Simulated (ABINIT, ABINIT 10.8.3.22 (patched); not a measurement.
# How the form of the self-energy moves the gap of KBr (Pm-3m)

How much does the gap of KBr (Pm-3m) depend on the approximation to the self-energy?

Program: ABINIT 10.8.3.22 (patched build). Level of theory: LDA and many-body steps on it, plane waves. Results are calculated unless marked as measured.

Most raw output is cut from this account.

## 1. The starting structure

Symmetry: Pm-3m, No. 221, cubic system. The conventional cell has a = 4.043 Å, b = 4.043 Å, c = 4.043 Å, α = 90.00°, β = 90.00°, γ = 90.00°. Nearest to K lie 8 Br at 3.50 Å. Nearest to Br lie 8 K at 3.50 Å. Farther neighbours and most contacts between anions are not listed.

The cell and positions are those that the Materials Project relaxed with its own functionals (PBE, PBE+U or r2SCAN), kept fixed. This is not the form that KBr usually takes at ambient conditions.

## 2. Empty states on the mesh, 2×2×2 mesh, 61 bands

This step: ABINIT 10.8.3.22 (patched build); DFT, LDA, plane waves, norm-conserving pseudopotentials.

The sums over transitions need many empty states on a uniform mesh; this step solves for them.

The input, run.abi:

```
acell 3*1.0 Angstrom
rprim 
  4.043499000000 0.000000000000 0.000000000000
  0.000000000000 4.043499000000 0.000000000000
  0.000000000000 0.000000000000 4.043499000000
ntypat 2
znucl 19 35
natom 2
typat 1 2
xred 
  0.000000000000 0.000000000000 0.000000000000
  0.500000000000 0.500000000000 0.500000000000
pp_dirpath "pseudos"
pseudos "K.upf, Br.upf"
ecut 32
ngkpt 2 2 2
nshiftk 1
shiftk 0 0 0
kptopt 1
chksymbreak 0
iscf -2
irdden 1
istwfk *1
nband 61
nbdbuf 4
tolwfr 1e-09
nstep 60
prtvol 0
indata_prefix "in"
outdata_prefix "out"
tmpdata_prefix "tmp"
```

Run with:

```sh
> abinit run.abi > log
```

The job ended after 35 s (1 MPI rank of Arm Neoverse N1, shared host; peak memory 0.07 GiB).

Numbers from this step:

```yaml
gap: 3.473 eV
k_of_the_valence_top: 0.5, 0.5, 0
k_of_the_conduction_bottom: 0, 0, 0
least_direct_gap: 3.741 eV
k_points_computed: 4
lowest_point_of_the_top_converged_band_above_the_valence_top: 41.69 eV
```

On this mesh the gap is 3.473 eV.

The density comes from a self-consistent run that is not shown.

## 3. Screening, 2×2×2 mesh, 57 bands, screening to 122.5 eV

The RPA dielectric matrix is built and inverted for each q.

This step: RPA screening on LDA, plane waves, norm-conserving pseudopotentials.

Changes to run.abi since step 2:

```diff
@@ -20,10 +20,11 @@
 chksymbreak 0
-iscf -2
-irdden 1
 istwfk *1
-nband 61
-nbdbuf 4
-tolwfr 1e-09
-nstep 60
-prtvol 0
+occopt 1
+irdwfk 1
+optdriver 3
+nband 57
+ecuteps 4.5
+inclvkb 2
+awtr 1
+symchi 1
 indata_prefix "in"
```

Run with:

```sh
> abinit run.abi > log
```

Run time: 10 s. Hardware: 1 MPI rank; peak memory 0.15 GiB.

This step gave:

```
ε∞ with local fields, on this mesh, along the program's q direction : 3.604
the same without local fields                                       : 4.253
plasma frequency                                                    : 18.27 eV
plane waves in the screening matrix                                 : 203
```

Local fields lower ε∞ by 15 %. On a Γ-centred mesh this coarse the value itself is usually too large, while a short band sum pulls it down.

## 4. G0W0, Godby-Needs plasmon pole

The self-energy is evaluated for the states that the input lists, and the levels follow from it, in one-shot runs by the linearised quasiparticle equation.

This step: G0W0 on LDA, plane waves, norm-conserving pseudopotentials.

Changes to run.abi since step 3:

```diff
@@ -23,8 +23,17 @@
 irdwfk 1
-optdriver 3
+optdriver 4
 nband 57
+gwcalctyp 0
+ecutsigx 32
+symsigma 1
+nkptgw 2
+kptgw 
+  0.5000000000 0.5000000000 0.0000000000
+  0.0000000000 0.0000000000 0.0000000000
+bdgw 
+  6 10
+  6 11
 ecuteps 4.5
-inclvkb 2
-awtr 1
-symchi 1
+irdscr 1
+ppmodel 1
 indata_prefix "in"
```

Run with:

```sh
> abinit run.abi > log
```

Elapsed: 14 s, on 1 MPI rank; peak memory 0.17 GiB.

This step gave:

```yaml
g0w0_gap_on_the_points_computed: 5.811 eV
starting_gap_on_the_mesh: 3.473 eV
k_of_the_valence_top: 0.5, 0.5, 0
k_of_the_conduction_bottom: 0, 0, 0
z_at_the_valence_top: 0.807
z_at_the_conduction_bottom: 0.846
least_direct_g0w0_gap_on_the_computed_points: 6.106 eV
```

The gap on the mesh goes from 3.47 eV to 5.81 eV, a correction of +2.34 eV.

## 5. G0W0, Hybertsen-Louie plasmon pole

Changes to run.abi since step 4:

```diff
@@ -37,3 +37,3 @@
 irdscr 1
-ppmodel 1
+ppmodel 2
 indata_prefix "in"
```

Run with:

```sh
> abinit run.abi > log
```

Wall time 14 s (1 MPI rank); peak memory 0.17 GiB.

This step gave:

```
G0W0 gap on the points computed              : 5.904 eV
starting gap on the mesh                     : 3.473 eV
k of the valence top                         : 0.5, 0.5, 0
k of the conduction bottom                   : 0, 0, 0
Z at the valence top                         : 0.856
Z at the conduction bottom                   : 0.872
least direct G0W0 gap on the computed points : 6.201 eV
```

Against G0W0 in ABINIT (2×2×2 mesh, 57 bands, screening to 122.5 eV, Godby-Needs plasmon pole), the gap moves by +0.093 eV.

## 6. G0W0, von der Linden-Horsch plasmon pole

Changes to run.abi since step 5:

```diff
@@ -37,3 +37,3 @@
 irdscr 1
-ppmodel 2
+ppmodel 3
 indata_prefix "in"
```

Run with:

```sh
> abinit run.abi > log
```

Elapsed: 7 s, on 1 MPI rank; peak memory 0.17 GiB.

This step gave:

| Quantity | Value |
| --- | --- |
| G0W0 gap on the points computed | 5.912 eV |
| starting gap on the mesh | 3.473 eV |
| k of the valence top | 0.5, 0.5, 0 |
| k of the conduction bottom | 0, 0, 0 |
| least direct G0W0 gap on the computed points | 6.223 eV |

Against G0W0 in ABINIT (2×2×2 mesh, 57 bands, screening to 122.5 eV, Godby-Needs plasmon pole), the gap moves by +0.101 eV.

## 7. G0W0, Engel-Farid plasmon pole

Changes to run.abi since step 6:

```diff
@@ -37,3 +37,3 @@
 irdscr 1
-ppmodel 3
+ppmodel 4
 indata_prefix "in"
```

Run with:

```sh
> abinit run.abi > log
```

Run time: 7 s. Hardware: 1 MPI rank; peak memory 0.17 GiB.

This step gave:

* G0W0 gap on the points computed: 5.821 eV
* starting gap on the mesh: 3.473 eV
* k of the valence top: 0.5, 0.5, 0
* k of the conduction bottom: 0, 0, 0
* least direct G0W0 gap on the computed points: 6.12 eV

Against G0W0 in ABINIT (2×2×2 mesh, 57 bands, screening to 122.5 eV, Godby-Needs plasmon pole), the gap moves by +0.010 eV.

## 8. One-shot SEX

This step: one-shot SEX on LDA, plane waves, norm-conserving pseudopotentials.

Changes to run.abi since step 7:

```diff
@@ -25,3 +25,3 @@
 nband 57
-gwcalctyp 0
+gwcalctyp 6
 ecutsigx 32
@@ -37,3 +37,2 @@
 irdscr 1
-ppmodel 4
 indata_prefix "in"
```

Run with:

```sh
> abinit run.abi > log
```

Wall time 4 s (1 MPI rank); peak memory 0.14 GiB.

This step gave:

```yaml
quasiparticle_gap_on_the_points_computed: 4.426 eV
starting_gap_on_the_mesh: 3.473 eV
k_of_the_valence_top: 0.5, 0.5, 0
k_of_the_conduction_bottom: 0, 0, 0
least_direct_quasiparticle_gap_on_the_computed_points: 4.825 eV
```

Against G0W0 in ABINIT (2×2×2 mesh, 57 bands, screening to 122.5 eV, Godby-Needs plasmon pole), the gap moves by −1.385 eV.

## 9. One-shot COHSEX

This step: one-shot COHSEX on LDA, plane waves, norm-conserving pseudopotentials.

Changes to run.abi since step 8:

```diff
@@ -25,3 +25,3 @@
 nband 57
-gwcalctyp 6
+gwcalctyp 7
 ecutsigx 32
```

Run with:

```sh
> abinit run.abi > log
```

Wall time 4 s (1 MPI rank); peak memory 0.15 GiB.

Numbers from this step:

```
quasiparticle gap on the points computed              : 7.208 eV
starting gap on the mesh                              : 3.473 eV
k of the valence top                                  : 0.5, 0.5, 0
k of the conduction bottom                            : 0, 0, 0
least direct quasiparticle gap on the computed points : 7.475 eV
```

Against G0W0 in ABINIT (2×2×2 mesh, 57 bands, screening to 122.5 eV, Godby-Needs plasmon pole), the gap moves by +1.397 eV.

## 10. One-shot Hartree-Fock

This step: one-shot Hartree-Fock on LDA, plane waves, norm-conserving pseudopotentials.

Changes to run.abi since step 9:

```diff
@@ -24,4 +24,4 @@
 optdriver 4
-nband 57
-gwcalctyp 7
+nband 12
+gwcalctyp 5
 ecutsigx 32
@@ -35,4 +35,4 @@
   6 11
-ecuteps 4.5
-irdscr 1
+ixc_sigma 40
+fftgw 31
 indata_prefix "in"
```

Run with:

```sh
> abinit run.abi > log
```

Wall time 3.7 s (1 MPI rank); peak memory 0.13 GiB.

This step gave:

* quasiparticle gap on the points computed: 11.84 eV
* starting gap on the mesh: 3.473 eV
* k of the valence top: 0.5, 0.5, 0
* k of the conduction bottom: 0, 0, 0
* least direct quasiparticle gap on the computed points: 12.11 eV

Against G0W0 in ABINIT (2×2×2 mesh, 57 bands, screening to 122.5 eV, Godby-Needs plasmon pole), the gap moves by +6.027 eV.

## 11. Screening, 2×2×2 mesh, 57 bands, screening to 122.5 eV

This step: RPA screening on LDA, plane waves, norm-conserving pseudopotentials.

Changes to run.abi since step 10:

```diff
@@ -23,16 +23,14 @@
 irdwfk 1
-optdriver 4
-nband 12
-gwcalctyp 5
-ecutsigx 32
-symsigma 1
-nkptgw 2
-kptgw 
-  0.5000000000 0.5000000000 0.0000000000
-  0.0000000000 0.0000000000 0.0000000000
-bdgw 
-  6 10
-  6 11
-ixc_sigma 40
-fftgw 31
+optdriver 3
+nband 57
+ecuteps 4.5
+inclvkb 2
+awtr 1
+symchi 1
+gwcalctyp 2
+nfreqre 16
+freqremax 40 eV
+nfreqim 8
+spmeth 1
+nomegasf 120
 indata_prefix "in"
```

Run with:

```sh
> abinit run.abi > log
```

Elapsed: 13 s, on 1 MPI rank; peak memory 0.24 GiB.

Numbers from this step:

```yaml
eps_infinity_with_local_fields_on_this_mesh_along_the_program_s_q_direction: 3.611
the_same_without_local_fields: 4.261
plasma_frequency: 18.27 eV
plane_waves_in_the_screening_matrix: 203
```

## 12. G0W0, contour deformation

This step: G0W0 on LDA, plane waves, norm-conserving pseudopotentials.

Changes to run.abi since step 11:

```diff
@@ -23,14 +23,16 @@
 irdwfk 1
-optdriver 3
+optdriver 4
 nband 57
+gwcalctyp 2
+ecutsigx 32
+symsigma 1
+nkptgw 2
+kptgw 
+  0.5000000000 0.5000000000 0.0000000000
+  0.0000000000 0.0000000000 0.0000000000
+bdgw 
+  6 10
+  6 11
 ecuteps 4.5
-inclvkb 2
-awtr 1
-symchi 1
-gwcalctyp 2
-nfreqre 16
-freqremax 40 eV
-nfreqim 8
-spmeth 1
-nomegasf 120
+irdscr 1
 indata_prefix "in"
```

Run with:

```sh
> abinit run.abi > log
```

Run time: 10 s. Hardware: 1 MPI rank; peak memory 0.23 GiB.

This step gave:

* G0W0 gap on the points computed: 5.718 eV
* starting gap on the mesh: 3.473 eV
* k of the valence top: 0.5, 0.5, 0
* k of the conduction bottom: 0, 0, 0
* least direct G0W0 gap on the computed points: 6.012 eV

Against G0W0 in ABINIT (2×2×2 mesh, 57 bands, screening to 122.5 eV, Godby-Needs plasmon pole), the gap moves by −0.093 eV.

## 13. Screening, 2×2×2 mesh, 57 bands, screening to 122.5 eV

This step: RPA screening on LDA, plane waves, norm-conserving pseudopotentials.

Changes to run.abi since step 12:

```diff
@@ -23,16 +23,11 @@
 irdwfk 1
-optdriver 4
+optdriver 3
 nband 57
-gwcalctyp 2
-ecutsigx 32
-symsigma 1
-nkptgw 2
-kptgw 
-  0.5000000000 0.5000000000 0.0000000000
-  0.0000000000 0.0000000000 0.0000000000
-bdgw 
-  6 10
-  6 11
 ecuteps 4.5
-irdscr 1
+inclvkb 2
+awtr 1
+symchi 1
+gwcalctyp 1
+nfreqre 0
+nfreqim 16
 indata_prefix "in"
```

Run with:

```sh
> abinit run.abi > log
```

Elapsed: 21 s, on 1 MPI rank; peak memory 0.16 GiB.

Numbers from this step:

* ε∞ with local fields, on this mesh, along the program's q direction: 3.604
* the same without local fields: 4.253
* plasma frequency: 18.27 eV
* plane waves in the screening matrix: 203

## 14. G0W0, analytic continuation

This step: G0W0 on LDA, plane waves, norm-conserving pseudopotentials.

Changes to run.abi since step 13:

```diff
@@ -23,11 +23,18 @@
 irdwfk 1
-optdriver 3
+optdriver 4
 nband 57
+gwcalctyp 1
+ecutsigx 32
+symsigma 1
+nkptgw 2
+kptgw 
+  0.5000000000 0.5000000000 0.0000000000
+  0.0000000000 0.0000000000 0.0000000000
+bdgw 
+  6 10
+  6 11
 ecuteps 4.5
-inclvkb 2
-awtr 1
-symchi 1
-gwcalctyp 1
-nfreqre 0
-nfreqim 16
+irdscr 1
+nomegasi 12
+omegasimax 25 eV
 indata_prefix "in"
```

Run with:

```sh
> abinit run.abi > log
```

Run time: 15 s. Hardware: 1 MPI rank; peak memory 0.22 GiB.

Numbers from this step:

```yaml
g0w0_gap_on_the_points_computed: 5.73 eV
starting_gap_on_the_mesh: 3.473 eV
k_of_the_valence_top: 0.5, 0.5, 0
k_of_the_conduction_bottom: 0, 0, 0
least_direct_g0w0_gap_on_the_computed_points: 6.02 eV
```

Against G0W0 in ABINIT (2×2×2 mesh, 57 bands, screening to 122.5 eV, Godby-Needs plasmon pole), the gap moves by −0.081 eV.

## 15. Side by side

Times are wall times on 1 MPI rank of Arm Neoverse N1, shared host, good to a factor of about two. A run's time includes the screening step that it read.

```csv
run,mesh,bands,screening cutoff (eV),DFT gap (eV),gap on the mesh (eV),direct (eV),ε∞ used,time
"G0W0, Godby-Needs plasmon pole",2×2×2,57,122.5,3.473,5.811,6.106,3.60,25 s
"G0W0, Hybertsen-Louie plasmon pole",2×2×2,57,122.5,3.473,5.904,6.201,3.60,24 s
"G0W0, von der Linden-Horsch plasmon pole",2×2×2,57,122.5,3.473,5.912,6.223,3.60,18 s
"G0W0, Engel-Farid plasmon pole",2×2×2,57,122.5,3.473,5.821,6.120,3.60,18 s
one-shot SEX,2×2×2,57,122.5,3.473,4.426,4.825,3.60,15 s
one-shot COHSEX,2×2×2,57,122.5,3.473,7.208,7.475,3.60,15 s
one-shot Hartree-Fock,2×2×2,-,-,3.473,11.838,12.114,-,3.7 s
"G0W0, contour deformation",2×2×2,57,122.5,3.473,5.718,6.012,3.61,24 s
"G0W0, analytic continuation",2×2×2,57,122.5,3.473,5.730,6.020,3.60,36 s
```

## 16. What came out

| Item | Value |
| --- | --- |
| G0W0, Godby-Needs plasmon pole | 5.811 eV |
| G0W0, Hybertsen-Louie plasmon pole | 5.904 eV |
| G0W0, von der Linden-Horsch plasmon pole | 5.912 eV |
| G0W0, Engel-Farid plasmon pole | 5.821 eV |
| one-shot SEX | 4.426 eV |
| one-shot COHSEX | 7.208 eV |
| one-shot Hartree-Fock | 11.838 eV |
| G0W0, contour deformation | 5.718 eV |
| G0W0, analytic continuation | 5.730 eV |
| known limits | not at the basis limit; no spin-orbit coupling; coarse k mesh |

**Reading.** G0W0, Hybertsen-Louie plasmon pole: +0.093 eV against G0W0, Godby-Needs plasmon pole. G0W0, von der Linden-Horsch plasmon pole: +0.101 eV against G0W0, Godby-Needs plasmon pole. G0W0, Engel-Farid plasmon pole: +0.010 eV against G0W0, Godby-Needs plasmon pole. One-shot SEX: −1.385 eV against G0W0, Godby-Needs plasmon pole. One-shot COHSEX: +1.397 eV against G0W0, Godby-Needs plasmon pole. One-shot Hartree-Fock: +6.027 eV against G0W0, Godby-Needs plasmon pole. G0W0, contour deformation: −0.093 eV against G0W0, Godby-Needs plasmon pole. G0W0, analytic continuation: −0.081 eV against G0W0, Godby-Needs plasmon pole. Bare exchange alone opens the gap to 11.84 eV; against G0W0, correlation takes back 6.03 eV. Static COHSEX lies above G0W0: it lacks the factor Z and overstates the Coulomb hole of the filled states. Bands and cutoff are finite, so the gap is not at the basis limit. The miss can reach some tenths of an eV and take either sign; the mesh is an error of its own. In the G0W0 runs levels were corrected at 2 k points alone, so a gap called «on the mesh» is the least over those, and an edge elsewhere would be missed. The 2×2×2 mesh is coarse for this cell, which bears on the long-range parts of exchange and screening. The many-body steps are scalar-relativistic: spin-orbit coupling is not in them.

[Paths, hosts, dates, memory and timing lines, banners, echoed tables and standing remarks are left out of the program output.]

[Logs are printed without paths, hosts, clocks, repeated set-up lines and the standing remarks that a program may print on its own settings, such as how far it seeks lower states.]

[Runs of the session that timed out or met a known fault of the program may be left out.]

[Hosts, paths, dates, database ids (printed as entryN), source tags and the programs' standing remarks are cut or masked in the printed files.]

[G0W0 gaps are taken among the corrected bands and points alone; a level outside them can change the order at an edge.]

[Where the unnamed code stands beside ABINIT at settings called matched, ABINIT's density can come from a denser mesh and the files from another edition; pairs whose starting gaps differed by over 0.03 eV were left out, so agreement reads better than it is.]
